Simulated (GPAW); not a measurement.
**MoSe2: optical spectrum from first principles**

Aim: the dielectric function of MoSe2, and the optical constants that follow from it. The cell comes from an older database entry, whose edges can differ from later determinations, mostly by under a per cent.

Main program and level: GPAW 26.7.0; DFT, PBE, plane-wave PAW (GPAW data sets), scalar-relativistic, RPA, optical limit.

The database entry behind the starting cell has ideal inner coordinates that were not refined, so it need not match the best structure at ambient conditions.

## (1) The structure

Symmetry: P6_3/mmc, No. 194, hexagonal system. The conventional cell has a = 3.288 Å, b = 3.288 Å, c = 12.900 Å, α = 90.00°, β = 90.00°, γ = 120.00°. Nearest to Mo lie 6 Se at 2.49 Å. Se has 3 Mo at 2.49 Å nearest. Farther neighbours and most contacts between anions are not listed.

Coordinates:

```cif
data_structure
_symmetry_space_group_name_H-M 'P6_3/mmc'
_symmetry_Int_Tables_number 194
_cell_length_a 3.2880
_cell_length_b 3.2880
_cell_length_c 12.9000
_cell_angle_alpha 90.000
_cell_angle_beta 90.000
_cell_angle_gamma 120.000
_cell_volume 120.78
loop_
_atom_site_label
_atom_site_type_symbol
_atom_site_symmetry_multiplicity
_atom_site_Wyckoff_symbol
_atom_site_fract_x
_atom_site_fract_y
_atom_site_fract_z
_atom_site_occupancy
Mo1 Mo 2 c 0.66667 0.33333 0.75000 1
Se1 Se 4 f 0.66667 0.33333 0.37500 1
```

## (2) Ground state

First the ground state: is it a metal or has it a gap?

This step: DFT, PBE, plane-wave PAW (GPAW data sets), scalar-relativistic, ground state (GPAW 26.7.0).

Contents of gs.py:

```python
from ase import Atoms
from ase.dft.bandgap import bandgap
from gpaw import GPAW, PW, FermiDirac

atoms = Atoms(['Mo', 'Mo', 'Se', 'Se', 'Se', 'Se'],
              cell=[[3.288000000000, 0.000000000000, 0.000000000000],
                    [-1.644000000000, 2.847491527600, 0.000000000000],
                    [0.000000000000, 0.000000000000, 12.900000000000]],
              scaled_positions=[[0.666666666700, 0.333333333300, 0.750000000000],
                                [0.333333333300, 0.666666666700, 0.250000000000],
                                [0.666666666700, 0.333333333300, 0.375000000000],
                                [0.333333333300, 0.666666666700, 0.875000000000],
                                [0.666666666700, 0.333333333300, 0.125000000000],
                                [0.333333333300, 0.666666666700, 0.625000000000]],
              pbc=[True, True, True])
atoms.calc = GPAW(mode=PW(500), xc='PBE', kpts={'size': (9, 9, 2), 'gamma': True},
                  occupations=FermiDirac(0.05), maxiter=150, txt='gs.txt')
print('energy (eV)', atoms.get_potential_energy())
print('Fermi level (eV)', atoms.calc.get_fermi_level())
print('valence electrons', atoms.calc.get_number_of_electrons())
print('gap (eV)', bandgap(atoms.calc, output=None)[0])
print('direct gap (eV)', bandgap(atoms.calc, direct=True, output=None)[0])
atoms.calc.write('gs.gpw')
```

On the command line:

```console
OMP_NUM_THREADS=1 python gs.py
```

Numbers of over 12 decimals in the logs are rounded to 6 here.

Output:

```text
__  _  _
 | _ |_)|_||  |
 |__||  | ||/\| - 26.7.0

Versions:
  Python: 3.12.14
  ASE:    3.29.0
  Numpy:  2.5.5
  Scipy:  1.18.1
  Libxc:  7.0.0

Input parameters:
  mode=PW(ecut=500.0),
  kpts=MonkhorstPack(size=(9, 9, 2), gamma=True),
  maxiter=150,
  occupations=Occupations(name='fermi-dirac', width=0.05, fixmagmom=False),
  xc=XC(name='PBE')

Diagonalizing LCAO Hamiltonian
Converting LCAO to pw mode

        Se

           Mo

        Se

           Se

        Mo

           Se

Atoms  # Å, Bohr magnetons
|   | symbol |         x |        y |         z |    initial magnetic moments |
| 0 |     Mo |  1.644000 | 0.949164 |  9.675000 | ( 0.0000,  0.0000,  0.0000) |
| 1 |     Mo | -0.000000 | 1.898328 |  3.225000 | ( 0.0000,  0.0000,  0.0000) |
| 2 |     Se |  1.644000 | 0.949164 |  4.837500 | ( 0.0000,  0.0000,  0.0000) |
| 3 |     Se | -0.000000 | 1.898328 | 11.287500 | ( 0.0000,  0.0000,  0.0000) |
| 4 |     Se |  1.644000 | 0.949164 |  1.612500 | ( 0.0000,  0.0000,  0.0000) |
| 5 |     Se | -0.000000 | 1.898328 |  8.062500 | ( 0.0000,  0.0000,  0.0000) |

Unit cell  # Å
| periodic |         x |        y |         z |   lengths |     angles |
|      yes |  3.288000 | 0.000000 |  0.000000 |  3.288000 |  90.000000 |
|      yes | -1.644000 | 2.847492 |  0.000000 |  3.288000 |  90.000000 |
|      yes |  0.000000 | 0.000000 | 12.900000 | 12.900000 | 120.000000 |

Number of symmetries: 12
Symmetry operations  # r_c * U_cc + t_c -> r_c
|    | kind |            matrix            |
|  0 |  σ   |  1, 1, 0,  0,-1, 0,  0, 0, 1 |
|  1 |  S6  |  1, 1, 0, -1, 0, 0,  0, 0,-1 |
|  2 |  E   |  1, 0, 0,  0, 1, 0,  0, 0, 1 |
|  3 |  C2  |  1, 0, 0, -1,-1, 0,  0, 0,-1 |
|  4 |  C2  |  0, 1, 0,  1, 0, 0,  0, 0,-1 |
|  5 |  C3  |  0, 1, 0, -1,-1, 0,  0, 0, 1 |
|  6 |  S6  |  0,-1, 0,  1, 1, 0,  0, 0,-1 |
|  7 |  σ   |  0,-1, 0, -1, 0, 0,  0, 0, 1 |
|  8 |  σ   | -1, 0, 0,  1, 1, 0,  0, 0, 1 |
|  9 |  i   | -1, 0, 0,  0,-1, 0,  0, 0,-1 |
| 10 |  C3  | -1,-1, 0,  1, 0, 0,  0, 0, 1 |
| 11 |  C2  | -1,-1, 0,  0, 1, 0,  0, 0,-1 |

BZ-sampling:
  Number of BZ points: 162
  Number of IBZ points: 24

  Monkhorst-Pack size: [9, 9, 2]
  Monkhorst-Pack shift: [0.0, 0.0, 0.25]

K-points  # in reciprocal-cell coordinates
|     |                                coordinates |     weight |
|   0 | (  0.00000000,   0.00000000,   0.00000000) | 0.00617284 |
|   1 | (  0.00000000,   0.00000000,   0.50000000) | 0.00617284 |
|   2 | (  0.11111111,   0.00000000,   0.00000000) | 0.03703704 |
|   3 | (  0.11111111,   0.00000000,   0.50000000) | 0.03703704 |
|   4 | (  0.22222222,  -0.11111111,   0.00000000) | 0.03703704 |
|   5 | (  0.22222222,  -0.11111111,   0.50000000) | 0.03703704 |
|   6 | (  0.22222222,   0.00000000,   0.00000000) | 0.03703704 |
|   7 | (  0.22222222,   0.00000000,   0.50000000) | 0.03703704 |
|   8 | (  0.33333333,  -0.11111111,   0.00000000) | 0.07407407 |
|   9 | (  0.33333333,  -0.11111111,   0.50000000) | 0.07407407 |
| ... |                                            |            |
|  23 | (  0.44444444,   0.44444444,   0.50000000) | 0.03703704 |

Plane wave coefficients: 3114
Cutoff: 500.0 eV

Spin-components: 1 (collinear spins)
Bands:           36
Projectors:      32
Spin-degeneracy: 2
Datatype:        complex128

Parallelization:
  kpt:    1
  domain: 1
  band:   1

Density:
  Valence electrons: 52.0
  Components: 1
  Grid points: [18 18 70]
  Charge: 0.0  # |e|

Potential:
  Grid points: [18 18 70]

species:
  Mo:
    name:    Molybdenum
    id:
    Z:       42.0
    valence: 14
    core:    28
    charge:  0.0  # [|e|]
    compensation charges:
      type: gauss
      rc: 0.38  # [Å]
      lmax: 2
    cutoffs:
      filter: 2.16  # [Å]
      core: 1.42  # [Å]
    projectors
    | kind |    occ | energy [eV] | rcut [Å] |
    |   4s |  2.000 |     -64.307 |    1.238 |
    |   5s |  1.000 |      -4.084 |    1.238 |
    |   4p |  6.000 |     -38.491 |    1.296 |
    |   5p |  0.000 |      -1.044 |    1.296 |
    |   4d |  5.000 |      -3.754 |    1.296 |
    |    d |        |      23.458 |    1.296 |

    Using partial waves for Mo as LCAO basis

  Se:
    name:    Selenium
    id:
    Z:       34.0
    valence: 6
    core:    28
    charge:  0.0  # [|e|]
    compensation charges:
      type: gauss
      rc: 0.27  # [Å]
      lmax: 2
    cutoffs:
      filter: 1.77  # [Å]
      core: 2.67  # [Å]
    projectors
    | kind |    occ | energy [eV] | rcut [Å] |
    |   4s |  2.000 |     -17.277 |    0.847 |
    |   4p |  4.000 |      -6.512 |    1.005 |
    |    s |        |       9.935 |    0.847 |
    |    p |        |      20.699 |    1.005 |
    |    d |        |       0.000 |    0.847 |

    Using partial waves for Se as LCAO basis

Reference energy: -484682.273785  # eV

eigensolver:
  PPCG
  Converge bands: occupied
  niter=2

density mixing:
  MSR1-Mixer
  Pratt-step length: 0.05
  Maximum mixing coefficient: 0.75
  Old densities: 10
  SVD Regularization: 0.005
  Good broyden scale: 1.0
  Trust region scale: 1.0
  Backstep threshold: 4.0
  History deletion threshold: 6.0
  Fourier metric: weight=20.0, sigma=0.015

occupation numbers:
  Fermi-Dirac:
    width: 0.0500  # eV

poisson solver:
  ecut: 4000.0  # eV

xc functional:
  name: PBE with 2 nearest neighbor stencil

convergence criteria:
- Maximum [total energy] change in last 3 cyles: 0.0005 eV / valence electron
- Maximum integral of absolute [dens]ity change: 0.0001 electrons / valence electron
- Maximum integral of absolute [eigenst]ate change: 4e-08 eV^2 / valence electron
maximum number of iterations: 150

SCF iterations
|iter     |      energy | eigst |  dens |
|iter:   1||  -42.471726 | +0.28 |       |
|iter:   2||  -41.802046 | -1.49 | -1.04 |
|iter:   3||  -40.467818 | -1.22 | -1.10 |
|iter:   4||  -40.357807 | -1.88 | -1.46 |
|iter:   5||  -40.362120 | -2.80 | -1.85 |
|iter:   6||  -40.355340c| -3.24 | -2.18 |
|iter:   7||  -40.355399c| -4.94 | -3.13 |
|iter:   8||  -40.355408c| -5.94 | -3.59 |
|iter:   9||  -40.355408c| -7.08 | -4.37c|
|iter:  10||  -40.355408c| -7.85c| -5.17c|

Converged in 10 steps
SCF loop duration: 53.696 s (5.370 s/step)
Energy contributions relative to reference atoms: (reference = -484682.273785)

Energy contributions:
  Kinetic:          29.489365
  Coulomb:         -35.697110
  Zero:             -0.712553
  External:          0.000000
  Xc:              -33.435107
  Entropy:          -0.000007
  Spinorbit:         0.000000
  ----------------------------
  Free energy:     -40.355412
  Extrapolated:    -40.355408

dipole moment: (0.000025, 0.000043, 0.000193)  # |e|*Ang

Fermi level: 8.822
Eigenvalues  # (at kpt = [0.000, 0.000, 0.000])
| band index |      eig [eV] | occ [0-2] |
|          0 |       -52.893 |     2.000 |
|        ... |               |           |
|         18 |         5.536 |     2.000 |
|         19 |         6.592 |     2.000 |
|         20 |         6.592 |     2.000 |
|         21 |         6.631 |     2.000 |
|         22 |         6.631 |     2.000 |
|         23 |         7.365 |     2.000 |
|         24 |         7.571 |     2.000 |
|         25 |         8.446 |     1.999 |
|         26 |        10.848 |     0.000 |
|         27 |        10.848 |     0.000 |
|         28 |        10.899 |     0.000 |
|         29 |        10.899 |     0.000 |
|         30 |        11.133 |     0.000 |
|         31 |        11.133 |     0.000 |
|         32 |        11.307 |     0.000 |
|         33 |        11.307 |     0.000 |
|        ... |               |           |
|         35 |        14.035 |     0.000 |

Gap: 0.869 eV
Transition (v -> c):
  (s=0, k=0, n=25, [0.00, 0.00, 0.00]) -> (s=0, k=12, n=26, [0.33, 0.33, 0.00])
Direct/indirect transitions are different
Direct gap: 1.361 eV
Transition at: (s=0, k=12, n=25, [0.33, 0.33, 0.00])

--- standard output ---
energy (eV) -40.355408
Fermi level (eV) 8.821721
valence electrons 52.0
gap (eV) 0.868849
direct gap (eV) 1.361030
```

It took 58 s on 1 thread of Arm Neoverse V1, shared host; peak memory 0.22 GiB.

Read-outs, printed or worked out from the files:

- energy: -40.36 eV
- Fermi energy: 8.822 eV
- gap on the k-mesh: 0.8688 eV
- direct gap on the mesh: 1.361 eV
- electrons: 52

There is a gap, 0.87 eV on this mesh (points off the mesh can give less), so no carriers' term is needed.

## (3) Bands for the response

The response needs many more empty bands than the density does.

This step: DFT, PBE, plane-wave PAW (GPAW data sets), scalar-relativistic, bands at fixed density (GPAW 26.7.0).

Contents of nscf.py:

```python
from ase.dft.bandgap import bandgap
from gpaw import GPAW, FermiDirac

calc = GPAW('gs.gpw').fixed_density(kpts={'size': (12, 12, 3), 'gamma': True}, nbands=86, convergence={'bands': 80},
                                    occupations=FermiDirac(0.001), txt='nscf.txt')
print('gap (eV)', bandgap(calc, output=None)[0])
print('direct gap (eV)', bandgap(calc, direct=True, output=None)[0])
print('top band over the Fermi level (eV)', min(calc.get_eigenvalues(kpt=k)[79] for k in range(len(calc.get_ibz_k_points()))) - calc.get_fermi_level())
calc.write('full.gpw', mode='all')
```

On the command line:

```console
OMP_NUM_THREADS=1 python nscf.py
```

Output:

```text
Diagonalizing LCAO Hamiltonian
Converting LCAO to pw mode
convergence criteria:
- Maximum integral of absolute [eigenst]ate change: 4e-08 eV^2 / valence electron
maximum number of iterations: 150

SCF iterations
|iter     |      energy | eigst |  dens |
|iter:   1||             | +3.40 |       |
|iter:   2||             | +2.21 |       |
|iter:   3||             | +1.34 |       |
|iter:   4||             | +0.49 |       |
|iter:   5||             | -0.17 |       |
|iter:   6||             | -0.74 |       |
|iter:   7||             | -1.26 |       |
|iter:   8||             | -1.74 |       |
|iter:   9||             | -2.25 |       |
|iter:  10||             | -2.74 |       |
|iter:  11||             | -3.23 |       |
|iter:  12||             | -3.70 |       |
|iter:  13||             | -4.18 |       |
|iter:  14||             | -4.68 |       |
|iter:  15||             | -5.21 |       |
|iter:  16||             | -5.76 |       |
|iter:  17||             | -6.31 |       |
|iter:  18||             | -6.83 |       |
|iter:  19||             | -7.23 |       |
|iter:  20||             | -7.62c|       |
SCF steps: 20
  __  _  _
 | _ |_)|_||  |
 |__||  | ||/\| - 26.7.0

Versions:
  Python: 3.12.14
  ASE:    3.29.0
  Numpy:  2.5.5
  Scipy:  1.18.1
  Libxc:  7.0.0

Input parameters:
  mode=PW(ecut=500.0),
  convergence={'bands': 80},
  gpts=array([18, 18, 70]),
  kpts=MonkhorstPack(size=(12, 12, 3), gamma=True),
  maxiter=150,
  nbands=86,
  occupations=Occupations(name='fermi-dirac', width=0.001, fixmagmom=False),
  parallel={},
  xc=XC(name='PBE')

--- standard output ---
gap (eV) 0.868849
direct gap (eV) 1.361030
top band over the Fermi level (eV) 24.763028
```

It took 8.5 min on 1 thread; peak memory 0.44 GiB.

[end of part 1 of 2]

[Machine, clock and banner lines and Python warnings are left out of the logs.]

[Logs are printed without paths, hosts, clocks, repeated set-up lines and the standing remarks that a program may print on its own settings, such as how far it seeks lower states.]

[Hosts, paths, dates, database ids (printed as entryN), source tags and the programs' standing remarks are cut or masked in the printed files.]
